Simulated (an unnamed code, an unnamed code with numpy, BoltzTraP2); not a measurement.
# CdSe (Cadmoselite): gap and masses at several levels of theory

Aim: how much do the gap and the masses of CdSe (Cadmoselite) depend on the level of theory, and what does each level cost?

Main program and level: unnamed code; DFT LDA, scalar-relativistic, plane waves, PAW; PAW set soft_1, in the first sound run; inputs show where later runs differ.

The database entry behind the starting cell differs from later determinations by our own check (inner coordinate of an old entry), so it need not match the best structure at ambient conditions.

## (1) Set-up

It takes space group P6_3mc (No. 186, hexagonal). Conventional cell: a = 4.300 Å, b = 4.300 Å, c = 7.020 Å, α = 90.00°, β = 90.00°, γ = 120.00°. Nearest to Cd lie 4 Se at 2.61 to 2.70 Å. Nearest to Se lie 4 Cd at 2.61 to 2.70 Å. Farther neighbours and most contacts between anions are not listed.

## (2) Run at the given cell

The cell keeps its given size, so that the results do not carry the functional's error in volume. The ions relax in it.

Input file input.yaml:

```yaml
crystal:
  lattice:
    - [4.3, 0.0, 0.0]
    - [-2.15, 3.723909, 0.0]
    - [0.0, 0.0, 7.02]
  atoms:
    - { symbol: Cd, position: [0.333333, 0.666667, 0.0] }
    - { symbol: Cd, position: [0.666667, 0.333333, 0.5] }
    - { symbol: Se, position: [0.333333, 0.666667, 0.385] }
    - { symbol: Se, position: [0.666667, 0.333333, 0.885] }
kpoints:
  mp_grid: { grid: [9, 9, 6] }
hamiltonian:
  xc: lda
  pseudopotentials: { kind: paw, paw: { folder: soft_1 }, xc_functional: pbe }
scf:
  occupations: { method: gaussian, width: 0.02 }
output:
  forces: true
  stress: true
  eigenvalues: true
  populations: true
  write_density: true
  write_potential: true
  elf: true
  volumetric_format: npy
relax:
  adjacent_minimum: "off"
  f_tol: 0.001
  max_steps: 60
```

Launch:

```bash
$ dft run input.yaml --threads 4 --pin off --max-ram 9216MiB --backend cpu --events-out ev --progress --plain --runs-dir out
```

Numbers of over 12 decimals in the logs are rounded to 6 here.

What it wrote:

```text
[...]
atoms:
    - { symbol: Cd, position: [0.333333, 0.666667, 0.00465702] }
    - { symbol: Cd, position: [0.666667, 0.333333, 0.504657] }
    - { symbol: Se, position: [0.333333, 0.666667, 0.380343] }
    - { symbol: Se, position: [0.666667, 0.333333, 0.880343] }
--- Löwdin populations: 4 sites ---
  site symbol       q [e]
     0     Cd     18.7928
     1     Cd     18.7928
     2     Se     17.0041
     3     Se     17.0041
  spilling = 0.005641 (of n_electrons = 72.000000)
[key lines of the parts left out:]
SCF converged after 4 iterations
Free energy (F): -27004.574795 eV
Fermi energy:    7.184511 eV
P = ⅓ Tr σ = -1.8971 GPa (-18.971 kbar)
```

Elapsed: 30 s, on 4 threads of Arm Neoverse V1, shared host; peak memory 0.51 GiB.

Step by step:

| step | energy less that of the first step (eV) | largest force component (eV/Å) |
| --- | --- | --- |
| 1 | 0.0000 | 0.2534 |
| 2 | -0.0173 | 0.0174 |
| 3 | -0.0174 | 0.0014 |
| 4 | -0.0174 | 0.0000 |

Forces are held to the 12 operations that the run works with; a distortion that breaks them can't arise in this run.

The atoms that moved most (Å):

| atom | dx | dy | dz | length |
| --- | --- | --- | --- | --- |
| Se4 | 0.000 | 0.000 | -0.033 | 0.033 |
| Cd1 | 0.000 | 0.000 | 0.033 | 0.033 |
| Cd2 | 0.000 | 0.000 | 0.033 | 0.033 |
| Se3 | 0.000 | 0.000 | -0.033 | 0.033 |

Numbers from this step:

| Item | Value |
| --- | --- |
| free energy | -27004.5748 eV |
| pressure | -1.897 GPa |
| energy per atom | -6751.1437 eV |
| volume per atom | 28.10 Å³/atom |
| VBM k | 0, 0, 0 |
| CBM k | 0, 0, 0 |
| gap on the ground-state mesh | 0.3892 eV |
| direct gap on the ground-state mesh | 0.3892 eV |

The relaxation ends 4.3 meV an atom lower, with a largest force component of 3.0e-5 eV/Å.

## (3) Effective masses

The curvature is taken from levels at small steps around each extremum, in 13 directions and at two step lengths.

Input file input.yaml:

```yaml
crystal:
  lattice:
    - [4.2999998636, 0.0, 0.0]
    - [-2.1499999318, 3.7239091181, 0.0]
    - [0.0, 0.0, 7.02]
  atoms:
    - { symbol: Cd, position: [0.3333333333, 0.6666666667, 0.0046570186] }
    - { symbol: Cd, position: [0.6666666667, 0.3333333333, 0.5046570186] }
    - { symbol: Se, position: [0.3333333333, 0.6666666667, 0.3803429814] }
    - { symbol: Se, position: [0.6666666667, 0.3333333333, 0.8803429814] }
kpoints:
  mp_grid: { grid: [9, 9, 6] }
hamiltonian:
  xc: lda
  pseudopotentials: { kind: paw, paw: { folder: soft_1 }, xc_functional: pbe }
scf:
  occupations: { method: gaussian, width: 0.01 }
  n_extra_bands: 10
output:
  eigenvalues: true
  eigenstates:
    kpoints:
      - [0.0, 0.0, 0.0]
      - [0.00547493, -0.002737465, 0.0]
      - [0.0, 0.004741428, 0.0]
      - [0.0, 0.0, 0.008938142]
      - [0.00387136, 0.001417016, 0.0]
      - [0.00387136, -0.005288376, 0.0]
      - [0.00387136, -0.00193568, 0.006320221]
      - [0.00387136, -0.00193568, -0.006320221]
      [... 98 more points cut here ...]
checkpoint:
  read: start.run
  write: ck
  compress: false
  write_wavefunctions: false
  write_every: 100000
```

What it wrote:

```text
[...]
Crystal: 4 atoms, lattice volume = 112.410 Å³
Basis set: ecut = 420 eV, 2189 PW (Γ)
Bands: 46, of which v1, the nominal top of the filled ones, is band 36 counted from 1 (35 counted from 0)
Symmetry: 12 space group operations
[...]
k-points: 48 of 486 (time reversal used)
[...]
--- Band table (eV; the first three rows and the last of 48) ---
  k-point 0: bands = [... 32 lower, 6.2132, 6.9341, 6.9895, 6.9895, 7.3788, 8.9833, 12.7230, 12.7230, ... 6 higher]
  k-point 1: bands = [... 32 lower, 6.2609, 6.2609, 6.9325, 6.9325, 8.1113, 9.0272, 12.7452, 12.7632, ... 6 higher]
  k-point 2: bands = [... 32 lower, 6.3940, 6.3940, 6.7809, 6.7809, 8.8332, 9.1289, 12.4423, 12.8957, ... 6 higher]
  k-point 47: bands = [... 32 lower, 4.4969, 4.4969, 5.8421, 5.8421, 10.5717, 10.5717, 12.6128, 12.6128, ... 6 higher]
[key lines of the parts left out:]
SCF converged after 3 iterations
Free energy (F): -27004.574795 eV
Fermi energy:    7.184247 eV
```

Run time: 19 s. Hardware: 4 threads; peak memory 0.56 GiB; 69 s of CPU time.

Numbers from this step:

```yaml
gap: 0.3892 eV
least_direct_gap_at_the_extrema: 0.3892 eV
```

Principal masses from central differences at 0.008 and 0.03 1/Å; none where several bands meet, where no mass tensor could be fitted or where the gap at the point is too small for a parabola. Band extrema:

| band | point | k1 | k2 | k3 | valleys in the zone | degeneracy | E - E_VBM (eV) | direct gap there (eV) | m1 (m_e) | m2 (m_e) | m3 (m_e) | DOS mass of one valley (m_e) | conductivity mass (m_e) | non-parabolicity (1/eV) |
| --- | --- | --- | --- | --- | --- | --- | --- | --- | --- | --- | --- | --- | --- | --- |
| conduction | Γ | 0 | 0 | 0 | 1 | 1 | 0.3892 | 0.3892 | 0.0409 | 0.0409 | 0.0411 | 0.041 | 0.041 | 2.2 |
| valence | Γ | 0 | 0 | 0 | 1 | 2 | 0 | 0.3892 | - | - | - | - | - | - |

The refined gap is 0.389 eV, within a few meV of the value on the ground-state mesh.

## (4) Self-consistent run, r2SCAN

The same cell under r2SCAN, with the cutoff that its files recommend.

This step: DFT r2SCAN, scalar-relativistic, plane waves, PAW; PAW set soft_1 (unnamed code).

input.yaml, the sections that differ from step 3:

```yaml
hamiltonian:
  xc: r2scan
  pseudopotentials: { kind: paw, paw: { folder: soft_1 } }
scf:
  occupations: { method: gaussian, width: 0.01 }
output:
  forces: true
  stress: true
  eigenvalues: true
  populations: true
# crystal, kpoints: as in step 3
# checkpoint: removed
```

What it wrote:

```text
[...]
Crystal: 4 atoms, lattice volume = 112.410 Å³
Basis set: ecut = 500 eV, 2863 PW (Γ), exchange–correlation on 128×128×216 points (64 copies of the dense FFT grid, shifted against one another)
Bands: 44, of which v1, the nominal top of the filled ones, is band 36 counted from 1 (35 counted from 0)
Symmetry: 12 space group operations
[...]
k-point 2: bands = [... 32 lower, 6.4259, 6.4259, 6.8107, 6.8107, 9.4955, 9.8478, 13.1178, 13.5694, ... 4 higher]
  k-point 47: bands = [... 32 lower, 4.5345, 4.5345, 5.8695, 5.8695, 11.2592, 11.2592, 13.1372, 13.1372, ... 4 higher]
--- Löwdin populations: 4 sites ---
  site symbol       q [e]
     0     Cd     18.7275
     1     Cd     18.7275
     2     Se     17.0938
     3     Se     17.0938
  spilling = 0.004964 (of n_electrons = 72.000000)
[key lines of the parts left out:]
SCF converged after 8 iterations
Free energy (F): -27495.810070 eV
Fermi energy:    7.596450 eV
P = ⅓ Tr σ = 1.4628 GPa (14.628 kbar)
```

The job ended after 17 s (4 threads; peak memory 0.72 GiB).

This step gave:

| Item | Value |
| --- | --- |
| free energy | -27495.8101 eV |
| pressure | 1.463 GPa |
| energy per atom | -6873.9525 eV |
| gap on the ground-state mesh | 1.161 eV |
| direct gap on the ground-state mesh | 1.161 eV |

At this level the gap is 1.16 eV on the k-mesh of the self-consistent run, which can miss the band edges.

## (5) Effective masses, r2SCAN

input.yaml, the sections that differ from step 4:

```yaml
scf:
  occupations: { method: gaussian, width: 0.01 }
  n_extra_bands: 10
output:
  eigenvalues: true
  eigenstates:
    kpoints:
      - [0.0, 0.0, 0.0]
      - [0.00547493, -0.002737465, 0.0]
      - [0.0, 0.004741428, 0.0]
      - [0.0, 0.0, 0.008938142]
      - [0.00387136, 0.001417016, 0.0]
      - [0.00387136, -0.005288376, 0.0]
      - [0.00387136, -0.00193568, 0.006320221]
      - [0.00387136, -0.00193568, -0.006320221]
      [... 98 more points cut here ...]
checkpoint:
  read: start.run
  write: ck
  compress: false
  write_wavefunctions: false
  write_every: 100000
# crystal, kpoints, hamiltonian: as in step 4
```

What it wrote:

```text
[...]
Crystal: 4 atoms, lattice volume = 112.410 Å³
Basis set: ecut = 500 eV, 2863 PW (Γ), exchange–correlation on 128×128×216 points (64 copies of the dense FFT grid, shifted against one another)
Bands: 46, of which v1, the nominal top of the filled ones, is band 36 counted from 1 (35 counted from 0)
Symmetry: 12 space group operations
[...]
k-points: 48 of 486 (time reversal used)
[...]
--- Band table (eV; the first three rows and the last of 48) ---
  k-point 0: bands = [... 32 lower, 6.2447, 6.9647, 7.0161, 7.0161, 8.1767, 9.6995, 13.4127, 13.4127, ... 6 higher]
  k-point 1: bands = [... 32 lower, 6.2926, 6.3446, 6.9601, 6.9601, 8.7489, 9.7450, 13.4421, 13.4472, ... 6 higher]
  k-point 2: bands = [... 32 lower, 6.4259, 6.4259, 6.8106, 6.8106, 9.4955, 9.8478, 13.1178, 13.5694, ... 6 higher]
  k-point 47: bands = [... 32 lower, 4.5345, 4.5345, 5.8695, 5.8695, 11.2592, 11.2592, 13.1373, 13.1373, ... 6 higher]
[key lines of the parts left out:]
SCF converged after 2 iterations
Free energy (F): -27495.810070 eV
Fermi energy:    7.596424 eV
```

It took 30 s on 4 threads; peak memory 0.8 GiB; 1.9 min of CPU time.

Numbers from this step:

* gap: 1.161 eV
* least direct gap at the extrema: 1.161 eV

Principal masses from central differences at 0.008 and 0.03 1/Å; none where several bands meet, where no mass tensor could be fitted or where the gap at the point is too small for a parabola. Band extrema:

| band | point | k1 | k2 | k3 | valleys in the zone | degeneracy | E - E_VBM (eV) | direct gap there (eV) | m1 (m_e) | m2 (m_e) | m3 (m_e) | DOS mass of one valley (m_e) | conductivity mass (m_e) | non-parabolicity (1/eV) |
| --- | --- | --- | --- | --- | --- | --- | --- | --- | --- | --- | --- | --- | --- | --- |
| conduction | Γ | 0 | 0 | 0 | 1 | 1 | 1.161 | 1.161 | 0.0952 | 0.103 | 0.103 | 0.1 | 0.1 | 0.81 |
| valence | Γ | 0 | 0 | 0 | 1 | 2 | 0 | 1.161 | - | - | - | - | - | - |

The gap goes from 0.39 eV at the first level to 1.16 eV.

## (6) Ground state, LDA with spin–orbit coupling

This step: DFT LDA, spin-orbit coupling, plane waves, PAW; PAW set soft_1 (unnamed code).

input.yaml, the sections that differ from step 5:

```yaml
hamiltonian:
  xc: lda
  pseudopotentials: { kind: paw_fr, paw: { folder: soft_1 }, xc_functional: pbe }
scf:
  occupations: { method: gaussian, width: 0.01 }
output:
  forces: true
  stress: true
  eigenvalues: true
  populations: true
magnetization:
  noncollinear: true
  spin_orbit: true
# crystal, kpoints: as in step 5
# checkpoint: removed
```

What it wrote:

```text
[...]
non-collinear run that drives no moment, with spin-orbit: no starting moment large enough to seed its density (crystal.atoms[].spin), no starting occupations that ask for one, no magnetisation constraint and no magnetic field, so the semilocal B_xc is pinned to zero
Crystal: 4 atoms, lattice volume = 112.410 Å³
Basis set: ecut = 420 eV, 2189 PW (Γ)
[...]
k-point 2: bands = [... 68 lower, 6.6559, 6.6559, 6.9047, 6.9047, 8.8366, 8.8366, 9.1272, 9.1272, ... 12 higher]
  k-point 47: bands = [... 68 lower, 5.8108, 5.8108, 5.8710, 5.8710, 10.5316, 10.5316, 10.6061, 10.6061, ... 12 higher]
--- Löwdin populations: 4 sites ---
  site symbol       q [e]
     0     Cd     18.7928
     1     Cd     18.7928
     2     Se     17.0028
     3     Se     17.0028
  spilling = 0.005677 (of n_electrons = 72.000000)
[key lines of the parts left out:]
SCF converged after 9 iterations
Magnetization: |M| = 0.0000 μB,  M = (+0.0000, +0.0000, +0.0000) μB
Free energy (F): -27010.088846 eV
Fermi energy:    7.248080 eV
P = ⅓ Tr σ = -1.9336 GPa (-19.336 kbar)
```

Run time: 54 s. Hardware: 4 threads; peak memory 1.4 GiB.

This step gave:

* free energy: -27010.0888 eV
* pressure: -1.934 GPa
* energy per atom: -6752.5222 eV
* gap on the ground-state mesh: 0.2683 eV
* direct gap on the ground-state mesh: 0.2683 eV

Between step 3 and this run (LDA spin-orbit and other band count) the value for the gap on the ground-state mesh moves from 0.389 eV to 0.268 eV.

## (7) Curvature at the band edges, LDA with spin–orbit coupling

input.yaml, the sections that differ from step 6:

```yaml
scf:
  occupations: { method: gaussian, width: 0.01 }
  n_extra_bands: 20
output:
  eigenvalues: true
  eigenstates:
    kpoints:
      - [0.0, 0.0, 0.0]
      - [0.00547493, -0.002737465, 0.0]
      - [0.0, 0.004741428, 0.0]
      - [0.0, 0.0, 0.008938142]
      - [0.00387136, 0.001417016, 0.0]
      - [0.00387136, -0.005288376, 0.0]
      - [0.00387136, -0.00193568, 0.006320221]
      - [0.00387136, -0.00193568, -0.006320221]
      [... 98 more points cut here ...]
checkpoint:
  read: start.run
  write: ck
  compress: false
  write_wavefunctions: false
  write_every: 100000
# crystal, kpoints, hamiltonian, magnetization: as in step 6
```

What it wrote:

```text
[...]
Crystal: 4 atoms, lattice volume = 112.410 Å³
Basis set: ecut = 420 eV, 2189 PW (Γ)
Bands: 92, of which v1, the nominal top of the filled ones, is band 72 counted from 1 (71 counted from 0)
Symmetry: 12 space group operations + 12 with time reversal
[...]
k-points: 48 of 486 (time reversal used)
Projection manifold: j_resolved (fully-relativistic pseudo-atomic orbitals)
[...]
k-point 0: bands = [... 68 lower, 7.0795, 7.0795, 7.1139, 7.1139, 7.3822, 7.3822, 8.9824, 8.9824, ... 16 higher]
  k-point 1: bands = [... 68 lower, 6.8209, 6.8209, 7.0568, 7.0568, 8.1215, 8.1215, 9.0261, 9.0261, ... 16 higher]
  k-point 2: bands = [... 68 lower, 6.6558, 6.6558, 6.9047, 6.9047, 8.8365, 8.8365, 9.1272, 9.1272, ... 16 higher]
  k-point 47: bands = [... 68 lower, 5.8108, 5.8108, 5.8710, 5.8710, 10.5316, 10.5316, 10.6061, 10.6061, ... 16 higher]
[key lines of the parts left out:]
SCF converged after 3 iterations
Magnetization: |M| = 0.0000 μB,  M = (+0.0000, +0.0000, +0.0000) μB
Free energy (F): -27010.088846 eV
Fermi energy:    7.248067 eV
```

Elapsed: 2.1 min, on 4 threads; peak memory 1.5 GiB.

Numbers from this step:

* gap: 0.2683 eV
* valence splittings: 0.0344, 0.3977 eV below the top, at the valence-band maximum
* least direct gap at the extrema: 0.2683 eV

Principal masses from central differences at 0.008 and 0.03 1/Å; none where several bands meet, where no mass tensor could be fitted or where the gap at the point is too small for a parabola; none for the valence maximum, since another band lies close below it and the curvature changes within a few kT or between the two step lengths. Band extrema:

| band | point | k1 | k2 | k3 | valleys in the zone | degeneracy | E - E_VBM (eV) | direct gap there (eV) | m1 (m_e) | m2 (m_e) | m3 (m_e) | DOS mass of one valley (m_e) | conductivity mass (m_e) | non-parabolicity (1/eV) |
| --- | --- | --- | --- | --- | --- | --- | --- | --- | --- | --- | --- | --- | --- | --- |
| conduction | Γ | 0 | 0 | 0 | 1 | 2 | 0.2683 | 0.2683 | 0.0356 | 0.0356 | 0.0359 | 0.0357 | 0.0357 | 2.8 |
| valence | Γ | 0 | 0 | 0 | 1 | 2 | 0 | 0.2683 | - | - | - | - | - | - |

The gap goes from 0.39 eV at the first level to 0.27 eV, with spin–orbit coupling as the only change.

## (8) The levels side by side

This step: a comparison of the levels above (unnamed code with numpy post-processing).

Conductivity masses. Electrons: from the curvature at the edge. Holes: thermal values at 300 K, over all valleys and branches. CPU times add up the ground-state, band and mass runs of each level on shared hosts; where the first level's ground state is a relaxation, they do not compare like with like.

| level | gap (eV) | VBM | CBM | electron conductivity mass (mₑ) | hole conductivity mass (mₑ) | CPU (s) |
| --- | --- | --- | --- | --- | --- | --- |
| LDA, PAW | 0.389 | Γ | Γ | 0.041 | 1.09 | 302 |
| r2SCAN, PAW | 1.161 | Γ | Γ | 0.1 | 1.11 | 381 |
| LDA, spin-orbit coupling, PAW | 0.268 | Γ | Γ | 0.0357 | 0.933 | 1499 |

## (9) What came out

| Quantity | Value |
| --- | --- |
| LDA, PAW | gap 0.39 eV, Γ to Γ, electron conductivity mass 0.041 mₑ |
| r2SCAN, PAW | gap 1.16 eV, Γ to Γ, electron conductivity mass 0.1 mₑ |
| LDA, spin-orbit coupling, PAW | gap 0.27 eV, Γ to Γ, electron conductivity mass 0.0357 mₑ |

In words: The electron mass follows the gap, from 0.036 to 0.1 mₑ, so it needs a level that gets the gap right. At the common cell the levels leave pressures from -1.9 to 1.5 GPa; each relaxed on its own would give another gap. Spin–orbit coupling changes the gap by -0.12 eV. The widest gap comes from a level without spin–orbit coupling, which acts on the edges that have heavy-atom p or d character. Every level here is semilocal, and such functionals tend to give gaps that are too small, so their spread is no measure of the error. All levels share one cell, so the differences come from the level of theory, with the cutoffs and files that go with it.

[Launcher and loader lines and one remark on files are left out of these logs.]

[Logs are printed without paths, hosts, clocks, repeated set-up lines and the standing remarks that a program may print on its own settings, such as how far it seeks lower states.]

[Hosts, paths, dates, database ids (printed as entryN), source tags and the programs' standing remarks are cut or masked in the printed files.]
